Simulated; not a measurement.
# Angle-resolved view of the (100) face of fcc Ir (6-atom slab), part 2 of 2

Aim: the bands that angle-resolved photoemission would see on the (100) face of fcc Ir (6-atom slab), and the vacuum level. Spin–orbit coupling is left out of the bands unless a step names it.

DFT, PBEsol, plane-wave PAW, scalar-relativistic; PAW set soft_1.

So far, work function, upper face (eV): step 3 (relaxing the atoms) 5.69.

**4. Bands by layer (continued)**

Shapes are the site's partial DOS without matrix elements, which overweights lines from ligand s bands. Intensity, Ir L-beta5 against emission energy less the core level's binding energy, zero at the Fermi level; read off at these points:

emission energy less the core level's binding energy (eV), intensity, Ir L-beta5 (% of the unpolarised maximum) and a bar from the least value:
```
   -12.50       15.0 
   -12.00       16.9 #
   -11.50       19.2 #
   -11.00       21.9 ##
   -10.50       25.2 ####
   -10.00       29.1 #####
    -9.50       33.8 #######
    -9.00       39.3 #########
    -8.50       45.6 ###########
    -8.00       52.7 #############
    -7.50       60.1 ################
    -7.00       67.6 ###################
    -6.50       74.7 #####################
    -6.00       81.3 #######################
    -5.50       87.1 #########################
    -5.00       92.0 ###########################
    -4.50       95.8 #############################
    -4.00       98.5 #############################
    -3.50       99.9 ##############################
    -3.28      100.0 ##############################
    -3.00       99.7 ##############################
    -2.50       98.0 #############################
    -2.00       94.7 ############################
    -1.50       89.8 ##########################
    -1.00       83.3 ########################
    -0.50       75.5 #####################
     0.00       66.8 ##################
     0.50       57.9 ###############
     1.00       49.4 ############
```

Sums over each group's atoms; left-over states aren't shared out by site. Site centres, by row:

| group | element | shell | occupied states | centre of occupied part (eV) | centre up to the window's top (eV) |
| --- | --- | --- | --- | --- | --- |
| layer 1 | Ir | 6s | 0.9883 | -4.756 | -4.217 |
| layer 1 | Ir | 5d | 7.848 | -2.971 | -2.495 |
| layer 2 | Ir | 6s | 0.9249 | -6.775 | -6.41 |
| layer 2 | Ir | 5d | 7.778 | -4.089 | -3.445 |
| layer 3 | Ir | 6s | 0.947 | -6.56 | -6.338 |
| layer 3 | Ir | 5d | 7.813 | -3.903 | -3.31 |
| middle | Ir | 6s | 0.947 | -6.56 | -6.338 |
| middle | Ir | 5d | 7.813 | -3.903 | -3.31 |
| other layers | Ir | 6s | 1.913 | -5.732 | -5.246 |
| other layers | Ir | 5d | 15.63 | -3.527 | -2.968 |

Window up to 1.0 eV. Shell moments, by row:

| element | shell | occupied states an atom | centre of occupied part (eV) | rms width of occupied part (eV) | centre up to the window's top (eV) | rms width up to the window's top (eV) |
| --- | --- | --- | --- | --- | --- | --- |
| Ir | 6s | 0.9534 | -6.006 | 2.772 | -5.596 | 3.12 |
| Ir | 6p* | 0.2319 | -3.369 | 2.128 | -2.943 | 2.351 |
| Ir | 5d | 7.813 | -3.653 | 2.155 | -3.082 | 2.474 |

Recipe: projected DOS times atomic cross section and asymmetry factor (linear light, 54.7° from the polarisation), occupied states only, Fermi edge at 77 K, a Lorentzian width of 0.2 eV growing by 0.08 eV per eV of binding energy, and a resolution of 0.35 eV. Each atom is damped by exp[−depth/(λ cos θ)], θ = 75° from the normal, λ from the universal curve. Curves are cut 10 eV under the photon energy, above any shell that the free atom's threshold puts out of reach, or at the lower edge of the window: 11.2 eV at 21.2 eV, 12.7 eV at 40.8 eV, 12.7 eV at 1486.7 eV and 12.7 eV at 5414.7 eV. A star in tables and legends marks shells that hold the states left over by the projection (2.1 % of the filled ones), a stand-in for orbitals that the files don't project on. Matrix elements of the solid and inelastic losses aren't modelled, nor non-dipole terms, which matter above 3 keV.

Share of each shell in the spectrum's area (%), by photon energy:

| shell | 21.2 eV | 40.8 eV | 1486.7 eV | 5414.7 eV |
| --- | --- | --- | --- | --- |
| Ir 6s | 0.2 | 0.1 | 1.6 | 3.7 |
| Ir 5d | 99.6 | 99.9 | 98.2 | 96.1 |

Regions along c: top from 13.2 to 20.0 Å, middle from 9.4 to 13.2 Å.

States with weight above 0.08 nearest the zero at (½,0) of the zone, within the window kept, -8.0 to 1.2 eV (levels that the program groups as degenerate share a row):

| E (eV) | weight, total | weight, top | weight, middle |
| --- | --- | --- | --- |
| -7.06 | 2.00 | 0.67 | 0.66 |
| -6.48 | 2.00 | 0.83 | 0.33 |
| -5.91 | 2.00 | 0.80 | 0.41 |
| -5.21 | 2.00 | 0.64 | 0.73 |
| -3.47 | 2.00 | 0.62 | 0.75 |
| -1.50 | 2.00 | 0.76 | 0.49 |
| -1.20 | 2.00 | 0.50 | 1.00 |
| -0.02 | 2.00 | 0.91 | 0.18 |
| 0.58 | 2.00 | 0.69 | 0.62 |
| 0.74 | 2.00 | 0.60 | 0.80 |

States with weight above 0.08 nearest the zero at Γ of the zone, within the window kept, -8.0 to 1.2 eV (levels that the program groups as degenerate share a row):

| E (eV) | weight, total | weight, top | weight, middle |
| --- | --- | --- | --- |
| -1.16 | 1.00 | 0.34 | 0.32 |
| -1.10 | 1.00 | 0.27 | 0.46 |
| -0.87 | 1.00 | 0.44 | 0.11 |
| -0.70 | 2.00 | 0.56 | 0.87 |
| -0.29 | 1.00 | 0.25 | 0.50 |
| 0.42 | 1.00 | 0.17 | 0.66 |
| 0.60 | 2.00 | 0.91 | 0.18 |
| 0.93 | 1.00 | 0.46 | 0.09 |
| 0.96 | 1.00 | 0.48 | 0.03 |
| 1.06 | 1.00 | 0.39 | 0.22 |

States with weight above 0.08 nearest the zero at (0,½) of the zone, within the window kept, -8.0 to 1.2 eV (levels that the program groups as degenerate share a row):

| E (eV) | weight, total | weight, top | weight, middle |
| --- | --- | --- | --- |
| -3.86 | 2.00 | 0.52 | 0.96 |
| -3.43 | 2.00 | 0.92 | 0.15 |
| -3.37 | 2.00 | 0.82 | 0.35 |
| -2.48 | 2.00 | 0.67 | 0.65 |
| -2.38 | 2.00 | 0.62 | 0.76 |
| -0.65 | 2.00 | 0.47 | 1.06 |
| -0.54 | 2.00 | 0.76 | 0.49 |
| 0.42 | 2.00 | 0.91 | 0.18 |
| 0.95 | 2.00 | 0.66 | 0.68 |
| 1.13 | 2.00 | 0.70 | 0.60 |

States with weight above 0.08 nearest the zero at (½,½) of the zone, within the window kept, -8.0 to 1.2 eV (levels that the program groups as degenerate share a row):

| E (eV) | weight, total | weight, top | weight, middle |
| --- | --- | --- | --- |
| -3.86 | 2.00 | 0.52 | 0.96 |
| -3.43 | 2.00 | 0.92 | 0.15 |
| -3.37 | 2.00 | 0.82 | 0.35 |
| -2.48 | 2.00 | 0.67 | 0.65 |
| -2.38 | 2.00 | 0.62 | 0.76 |
| -0.65 | 2.00 | 0.47 | 1.06 |
| -0.54 | 2.00 | 0.76 | 0.49 |
| 0.42 | 2.00 | 0.91 | 0.18 |
| 0.95 | 2.00 | 0.66 | 0.68 |
| 1.13 | 2.00 | 0.70 | 0.60 |

The largest force component on a free atom is 0.066 eV/Å, so the geometry isn't quite at rest for these settings. At the Fermi level the DOS is 5.64 states/eV a cell, and on the broadened curves Ir 5d holds 91 % of the total there.

**5. Z+1 stand-in on atom 1**

System of this step: Ir23Pt. The cell holds 24 atoms: 1 Pt and 23 Ir. Its edges and angles: a = 5.418 Å, b = 7.662 Å, c = 22.578 Å, α = 90.0°, β = 90.0°, γ = 135.0°. It derives from Ir. Regions: L1, 4 atoms (1 Pt and 3 Ir); L2, 4 atoms (4 Ir); L3, 4 atoms (4 Ir); mid, 4 atoms (4 Ir); rest, 8 atoms (8 Ir). Vacuum lies along c.

An atom with a screened core hole acts much like the next element, so total energies with that element on different sites give core-level shifts. The cell is repeated 2×2×1 to part the stand-in from its images.

File input.yaml:

```yaml
crystal:
  lattice:
    - [5.4181350002, 0.0, 0.0]
    - [-5.4181350002, 5.4181350002, 0.0]
    - [0.0, 0.0, 22.578]
  atoms:
    - { symbol: Pt, position: [0.5, 0.5, 0.7080574369] }
    - { symbol: Ir, position: [0.5, 1.0, 0.7080574369] }
    - { symbol: Ir, position: [1.0, 0.5, 0.7080574369] }
    - { symbol: Ir, position: [1.0, 1.0, 0.7080574369] }
    - { symbol: Ir, position: [0.5, 0.25, 0.6277659428] }
    - { symbol: Ir, position: [0.5, 0.75, 0.6277659428] }
    - { symbol: Ir, position: [1.0, 0.25, 0.6277659428] }
    - { symbol: Ir, position: [1.0, 0.75, 0.6277659428] }
    - { symbol: Ir, position: [0.5, 0.5, 0.542421827] }
    - { symbol: Ir, position: [0.5, 1.0, 0.542421827] }
    - { symbol: Ir, position: [1.0, 0.5, 0.542421827] }
    - { symbol: Ir, position: [1.0, 1.0, 0.542421827] }
    - { symbol: Ir, position: [0.5, 0.25, 0.457578173] }
    - { symbol: Ir, position: [0.5, 0.75, 0.457578173] }
    - { symbol: Ir, position: [1.0, 0.25, 0.457578173] }
    - { symbol: Ir, position: [1.0, 0.75, 0.457578173] }
    - { symbol: Ir, position: [0.5, 0.5, 0.3722340572] }
    - { symbol: Ir, position: [0.5, 1.0, 0.3722340572] }
    - { symbol: Ir, position: [1.0, 0.5, 0.3722340572] }
    - { symbol: Ir, position: [1.0, 1.0, 0.3722340572] }
    - { symbol: Ir, position: [0.5, 0.25, 0.2919425631] }
    - { symbol: Ir, position: [0.5, 0.75, 0.2919425631] }
    - { symbol: Ir, position: [1.0, 0.25, 0.2919425631] }
    - { symbol: Ir, position: [1.0, 0.75, 0.2919425631] }
kpoints:
  mp_grid: { grid: [10, 10, 1] }
scf:
  occupations: { method: fermi_dirac, width: 0.05 }
  n_extra_bands: 10
hamiltonian:
  xc: pbesol
  pseudopotentials: { kind: paw, paw: { folder: soft_1 }, xc_functional: pbe }
output:
  forces: true
  write_potential: true
  volumetric_format: []
efield:
  axis: 3
  dipole_correction: true
```

Started as:

```sh
dft run input.yaml --threads 4 --pin off --max-ram 22528MiB --backend cpu --events-out ev --progress --plain --runs-dir out
```

The job ended after 3.5 min (4 threads of Arm Neoverse V1, shared host; peak memory 4.3 GiB; 14 min of CPU time).

Numbers from this step:

```yaml
free_energy: -283784.0760 eV
energy_at_zero_smearing: -283783.9851 eV
smearing_term_ts: 0.1818 eV
symmetry_operations: 8
```

**6. Z+1 stand-in on atom 5**

System of this step: Ir23Pt. The cell holds 24 atoms: 23 Ir and 1 Pt. Cell: a = 5.418 Å, b = 7.662 Å, c = 22.578 Å, α = 90.0°, β = 90.0°, γ = 135.0°. It derives from Ir. Regions: L1, 4 atoms (4 Ir); L2, 4 atoms (1 Pt and 3 Ir); L3, 4 atoms (4 Ir); mid, 4 atoms (4 Ir); rest, 8 atoms (8 Ir). Vacuum lies along c.

The same swap on atom 5.

Edit input.yaml of step 5 so:

```diff
@@ -6,3 +6,3 @@
   atoms:
-    - { symbol: Pt, position: [0.5, 0.5, 0.7080574369] }
+    - { symbol: Ir, position: [0.5, 0.5, 0.7080574369] }
     - { symbol: Ir, position: [0.5, 1.0, 0.7080574369] }
@@ -10,3 +10,3 @@
     - { symbol: Ir, position: [1.0, 1.0, 0.7080574369] }
-    - { symbol: Ir, position: [0.5, 0.25, 0.6277659428] }
+    - { symbol: Pt, position: [0.5, 0.25, 0.6277659428] }
     - { symbol: Ir, position: [0.5, 0.75, 0.6277659428] }
```

Wall time 3.4 min (4 threads); peak memory 4.3 GiB; 13 min of CPU time.

Numbers from this step:

| Property | Result |
| --- | --- |
| free energy | -283783.2183 eV |
| energy at zero smearing | -283783.1256 eV |
| smearing term TS | 0.1855 eV |
| Fermi energy | 10.32 eV |

**7. Z+1 stand-in on atom 9**

System of this step: Ir23Pt. The cell holds 24 atoms: 23 Ir and 1 Pt. Cell: a = 5.418 Å, b = 7.662 Å, c = 22.578 Å, α = 90.0°, β = 90.0°, γ = 135.0°. It derives from Ir. Regions: L1, 4 atoms (4 Ir); L2, 4 atoms (4 Ir); L3, 4 atoms (1 Pt and 3 Ir); mid, 4 atoms (4 Ir); rest, 8 atoms (8 Ir). Vacuum lies along c.

The same swap on atom 9.

Edit input.yaml of step 6 so:

```diff
@@ -10,3 +10,3 @@
     - { symbol: Ir, position: [1.0, 1.0, 0.7080574369] }
-    - { symbol: Pt, position: [0.5, 0.25, 0.6277659428] }
+    - { symbol: Ir, position: [0.5, 0.25, 0.6277659428] }
     - { symbol: Ir, position: [0.5, 0.75, 0.6277659428] }
@@ -14,3 +14,3 @@
     - { symbol: Ir, position: [1.0, 0.75, 0.6277659428] }
-    - { symbol: Ir, position: [0.5, 0.5, 0.542421827] }
+    - { symbol: Pt, position: [0.5, 0.5, 0.542421827] }
     - { symbol: Ir, position: [0.5, 1.0, 0.542421827] }
```

The job ended after 3.4 min (4 threads; peak memory 4.3 GiB).

Numbers from this step:

```yaml
free_energy: -283783.3713 eV
energy_at_zero_smearing: -283783.2761 eV
smearing_term_ts: 0.1904 eV
```

**8. Z+1 stand-in on atom 13**

System of this step: Ir23Pt. The cell holds 24 atoms: 23 Ir and 1 Pt. Cell: a = 5.418 Å, b = 7.662 Å, c = 22.578 Å, α = 90.0°, β = 90.0°, γ = 135.0°. It derives from Ir. Regions: L1, 4 atoms (4 Ir); L2, 4 atoms (4 Ir); L3, 4 atoms (4 Ir); mid, 4 atoms (1 Pt and 3 Ir); rest, 8 atoms (8 Ir). Vacuum lies along c.

The same swap on atom 13.

Edit input.yaml of step 7 so:

```diff
@@ -14,3 +14,3 @@
     - { symbol: Ir, position: [1.0, 0.75, 0.6277659428] }
-    - { symbol: Pt, position: [0.5, 0.5, 0.542421827] }
+    - { symbol: Ir, position: [0.5, 0.5, 0.542421827] }
     - { symbol: Ir, position: [0.5, 1.0, 0.542421827] }
@@ -18,3 +18,3 @@
     - { symbol: Ir, position: [1.0, 1.0, 0.542421827] }
-    - { symbol: Ir, position: [0.5, 0.25, 0.457578173] }
+    - { symbol: Pt, position: [0.5, 0.25, 0.457578173] }
     - { symbol: Ir, position: [0.5, 0.75, 0.457578173] }
```

The job ended after 3.4 min (4 threads; peak memory 4.3 GiB; 13 min of CPU time).

**9. Shifts from the Z+1 runs**

An atom with a screened core hole acts like the next element, so the difference of two such total energies is the shift between the two sites; positive is more bound. Shifts count from the last listed atom of each element.

| atom | region | replaced by | shell meant | free energy (eV) | shift (eV) |
| --- | --- | --- | --- | --- | --- |
| Ir1 | layer 1 | Pt | 4f | -283784.076 | -0.70 |
| Ir5 | layer 2 | Pt | 4f | -283783.218 | +0.15 |
| Ir9 | layer 3 | Pt | 4f | -283783.371 | -0.00 |
| Ir13 | middle | Pt | 4f | -283783.371 | +0.00 |

The stand-in's nearest image is 5.4 Å away. The method gives no absolute levels and the same shift for every shell of an atom. Sites with equal energies can be equivalent by symmetry.

**10. Outcome**

```yaml
work_function: 5.68 eV
states_held_at_the_top: 0.96 eV at Γ (48 % on each face); -1.52 eV at Γ (47 % on each face)
ir_5d_centre_of_the_filled_part_above_minus_10_ev_from_the_plotted_curve_layer_1: -2.94 eV
ir_5d_centre_of_the_filled_part_above_minus_10_ev_from_the_plotted_curve_layer_3: -3.88 eV
ir_5d_centre_of_the_filled_part_above_minus_10_ev_from_the_plotted_curve_middle: -3.88 eV
ir_core_shifts_among_the_listed_atoms_from_the_last_listed_one: -0.70 to +0.15 eV
```

What this shows: The Fermi level of the (100) face of fcc Ir (6-atom slab) lies 5.68 eV below the vacuum. 2 levels of weight over 0.3 between −3.0 and 1.2 eV at the labelled points keep to the outer layers (over 36 % in the top region, under 6 % in the middle), as surface states do (in so thin a slab a quantum-well level with a node in the middle can look the same); of these the nearest to the zero is at 0.96 eV (Γ), an empty state that only inverse or two-photon photoemission would see. Core shifts by the Z+1 route: Ir -0.70 to +0.15 eV. Among the sites run, the most bound Ir 4f level is that of Ir5 (layer 2), bonded to 12 Ir; the least bound, 0.86 eV shallower, that of Ir1 (layer 1), bonded to 8 Ir. At 21.2 eV the valence spectrum has its highest listed peaks within 10.8 eV at 0.9 eV (Ir 5d), 2.2 eV (Ir 5d), 3.5 eV (Ir 5d), 5.0 eV (Ir 5d) and 6.2 eV (Ir 5d). At 1486.7 eV the valence spectrum has its highest listed peaks within 12.2 eV at 0.9 eV (Ir 5d), 2.1 eV (Ir 5d), 3.5 eV (Ir 5d) and 6.2 eV (Ir 5d). The shell named is the one with most of the intensity, cross sections included, not always the one with most states there. Small or evenly spaced maxima in the DOS and spectra can be ripples of the k-mesh or the slab's few quantum-well levels. Spin–orbit coupling is left out, which matters for the heavy atoms here. The slab's own atoms span 9.4 Å, so bulk bands appear as a few quantum-well levels, and states of the two faces can mix. The program warns of density or levels in the vacuum in some of these runs, so vacuum levels and energy differences can be a little off.

[Logs are printed without paths, hosts, clocks, repeated set-up lines and the standing remarks that a program may print on its own settings, such as how far it seeks lower states.]

[Hosts, paths, dates, database ids (printed as entryN), source tags and the programs' standing remarks are cut or masked in the printed files.]

[Maps of the electrostatic potential energy from the program leave out the sawtooth potential of an applied field or a dipole correction, so their vacuum need not be flat; work functions include it.]
